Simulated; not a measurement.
# Pressure shift of the E′ Raman mode in hexagonal tungsten carbide (WC), computed in LDA

Hexagonal WC is the hard phase of cemented carbides, whose grains carry residual stress from manufacture and use. A Raman line that moves with pressure could serve as a gauge of that stress. For the E′ mode this requires the mode Grüneisen parameter and the shift for each GPa. It also requires knowing how far a straight line in pressure can be trusted, which is tested here at a strong compression.

| quantity | symbol | value | unit | origin |
| --- | --- | --- | --- | --- |
| volume ratio of the withheld run | V^*/V_0 | 0.9 | – | imposed in the run |
| its pressure | P^* | 55.39 | GPa | computed [1] |
| shift read from a spectrum | Δω | −0.5 | cm⁻¹ | chosen condition |

[1] Computed: unnamed code, plane waves and PAW, LDA, linear response at the zone centre, on cells relaxed at the same level.

The frequencies near rest were computed with shape and atoms relaxed at each volume, so they describe hydrostatic stress and not a uniform scaling of the cell. Starting structures of one or more of the runs came from the Crystallography Open Database.

Frequency and pressure near rest (shape and atoms relaxed at each volume) (computed: unnamed code, plane waves and PAW, LDA, linear response at the zone centre, on cells relaxed at the same level):

| V/V₀ | ln(V/V₀) | P (GPa) | ω (cm⁻¹) | ln ω |
| --- | --- | --- | --- | --- |
| 0.98 | −0.02020 | 8.885 | 647.40 | 6.47296 |
| 1.00 | 0.00000 | 0.000 | 626.62 | 6.44034 |
| 1.02 | 0.01980 | −8.001 | 606.63 | 6.40792 |

## A student's solution (contains a mistake)

> From the outer rows of the table, the Grüneisen parameter is
>
> γ = −(6.40792 − 6.47296)/(0.01980 + 0.02020) = 1.626
>
> and the bulk modulus is
>
> B₀ = −(−8.001 − 8.885)/(0.01980 + 0.02020) = 422.1 GPa.
>
> Pressure shortens the lattice constant, and d ln V = 3 d ln a, so the Grüneisen parameter referred to a is 3γ. The shift for each GPa is therefore
>
> dω/dP = 3 × 1.626 × 626.62/422.1 = 7.24 cm⁻¹/GPa.
>
> A measured shift of −0.5 cm⁻¹ then stands for −0.07 GPa.

## Length and volume must not be mixed

The values of γ and B₀ are right; the factor 3 is not. The student refers γ to a length but divides by a bulk modulus defined with the volume. If a length is wanted, it must enter both derivatives, and the factor then cancels. (In a hexagonal crystal, d ln V = 2 d ln a + d ln c, so the factor 3 belongs to the mean length V^(1/3) and not strictly to a.)

The table exposes the slip without any theory. Between its outer rows the frequency changes by about 41 cm⁻¹ and the pressure by 16.886 GPa, which is about 2.4 cm⁻¹ for each GPa, a third of the student's value.

## The slope at rest

Along the hydrostatic path, ω and P are both functions of the volume. With L = ln(V/V₀), the definitions are

γ = −d ln ω/dL, B = −dP/dL.

The first gives dω/dL = −γω, the second dP/dL = −B. Their ratio is

dω/dP = (−γω)/(−B) = γω/B.

The derivatives at rest come from differences. For a step h to either side,

ln ω(±h) = ln ω₀ ∓ γh − ½γ′h² + terms in h³, with γ′ = dγ/dL.

Subtracting the two sides removes the quadratic term, so the central difference gives γ with an error of order h² only. The same holds for B₀. The slight inequality of the two steps here leaves a little of the quadratic term, which changes either value by less than a thousandth. With the student's γ and B₀,

dω/dP = 1.626 × 626.62 cm⁻¹/422.1 GPa = 2.41 cm⁻¹/GPa.

## From the slope to a finite compression

Integrating d ln ω = −γ(L) dL from rest gives

ln(ω/ω₀) = −∫₀ᴸ γ(L′) dL′.

If γ is constant, the integral is γL, and

ω = ω₀ (V/V₀)^(−γ).

If γ drifts linearly, γ(L) = γ + γ′L, the integral gains a second term:

ln ω = ln ω₀ − γL − ½γ′L².

The drift follows from the one-sided slopes, which belong to the midpoints of their intervals:

γ₋ = −(6.44034 − 6.47296)/0.02020 = 1.615

γ₊ = −(6.40792 − 6.44034)/0.01980 = 1.637

The midpoints lie half the full interval apart, so

γ′ = (1.637 − 1.615)/(0.04000/2) = 1.1.

At V∗/V₀ = 0.9, L = −0.1054 and L² = 0.01110. Constant γ gives

ω∗₍₁₎ = 626.62 × 0.9^(−1.626) = 743.7 cm⁻¹,

a shift of 117 cm⁻¹ from rest. With the drift, ½γ′L² = 0.006105, and

ω∗₍₂₎ = 626.62 × exp(1.626 × 0.1054 − 0.006105) = 739.2 cm⁻¹,

a shift of 113 cm⁻¹. The linear gauge uses the pressure instead of the volume:

ω∗₍₃₎ = 626.62 + 2.41 × 55.39 = 760.1 cm⁻¹,

a shift of 133 cm⁻¹.

## The pressure behind a small shift

Close to rest the straight line can be inverted directly:

P = Δω/(dω/dP) = −0.5/2.41 = −0.207 GPa.

The negative sign means tension. The size is three times what the student found.

| step | symbol | value | unit |
| --- | --- | --- | --- |
| mode Grüneisen parameter at rest | γ | 1.626 | – |
| bulk modulus at rest | B_0 | 422.1 | GPa |
| shift for each GPa | dω/dP | 2.41 | cm⁻¹/GPa |
| γ on the compressed side | γ_- | 1.615 | – |
| γ on the expanded side | γ_+ | 1.637 | – |
| drift of γ with ln V | γ' | 1.1 | – |
| frequency at constant γ | ω^*_(1) | 743.7 | cm⁻¹ |
| frequency with the drift of γ | ω^*_(2) | 739.2 | cm⁻¹ |
| frequency from the linear gauge | ω^*_(3) | 760.1 | cm⁻¹ |
| mean pressure that this shift stands for | P | −0.207 | GPa |
| shift from rest, constant γ | Δω_(1) | 117 | cm⁻¹ |
| shift from rest, γ with its drift | Δω_(2) | 113 | cm⁻¹ |
| shift from rest, linear gauge | Δω_(3) | 133 | cm⁻¹ |

| quantity | by hand | reference | unit | hand value less reference |
| --- | --- | --- | --- | --- |
| frequency at V/V₀ = 0.9, constant γ | 743.7 | 737.8 (a) | cm⁻¹ | +5.9 (+0.8 %) |
| frequency at V/V₀ = 0.9, γ with its drift | 739.2 | 737.8 (a) | cm⁻¹ | +1.4 (+0.2 %) |
| frequency at V/V₀ = 0.9, linear in pressure | 760.1 | 737.8 (a) | cm⁻¹ | +22 (+3.0 %) |
| shift from rest, constant γ | 117 | 111 (a) | cm⁻¹ | +6.0 (+5.4 %) |

(a) Full calculation of the withheld run, as in [1].

## Why the straight line overshoots

The reference is a linear-response calculation at the same LDA level, withheld from the fit. It tests the extrapolation, not LDA itself.

The linear gauge is 22 cm⁻¹ too high. Differentiating the logarithm of γω/B with respect to P, with dL/dP = −1/B, shows how its slope changes:

d ln(dω/dP)/dP = (γ − γ′/γ − B′)/B, with B′ = dB/dP.

The one-sided bulk moduli from the table, 8.885/0.02020 and 8.001/0.01980 in GPa, differ by about 36 GPa, at midpoints about 8.4 GPa apart, so B′ is about 4. The bracket is then roughly 1.6 − 0.7 − 4, or −3. Stiffening of the crystal is the main cause of the overshoot; the fall of γ adds to it, and the rising frequency offsets part of it. Read backwards, the gauge would turn the reference shift of 111 cm⁻¹ into about 46 GPa instead of 55.39 GPa.

The constant-γ law takes the volume as given and so avoids the stiffening. Its miss of +5.9 cm⁻¹ comes mostly from the drift of γ, since including the drift leaves only +1.4 cm⁻¹. Full calculations at volumes in between show that γ falls faster as the compression grows, which a constant γ′ taken near rest misses; hence the small remainder.

## What this says of WC

For fixed masses, ω² measures the restoring force of the mode. With γ near 1.6, that force grows roughly as V^(−3.3), and γ itself falls a little under compression. The computed points show no softening of this mode down to nine tenths of the rest volume. The curvature of the pressure gauge therefore comes chiefly from the growing resistance of WC to compression, not from any irregularity of the vibration.

For residual stress, 2.41 cm⁻¹/GPa is the computed slope near rest. It carries the errors of LDA and of the harmonic treatment at the static volume, which the comparison above does not test. The reading of −0.2 GPa holds only if the stress is hydrostatic and the temperature is unchanged. Non-hydrostatic stress shifts the line by other coefficients, and splits the E′ pair if it breaks the threefold symmetry. Heating by the laser shifts the line too, and a lowering from that cause would be misread as tension.

Wall times in the study that this comes from, which may hold more runs than are used here (LDA, WC, 2 atoms, cutoff 420 eV), all on 4 threads of Intel Xeon at 2.70GHz, shared host:

| run | k-mesh | runs | wall time |
| --- | --- | --- | --- |
| cell relaxation | 9×9×8 | 1 | 3.7 s |
| cell relaxation | 18×18×14 | 1 | 12 s |
| cell relaxation | 18×18×16 | 10 | 9.1 to 18 s each |
| DFPT phonons | 18×18×16 | 10 | 26 to 33 s each |
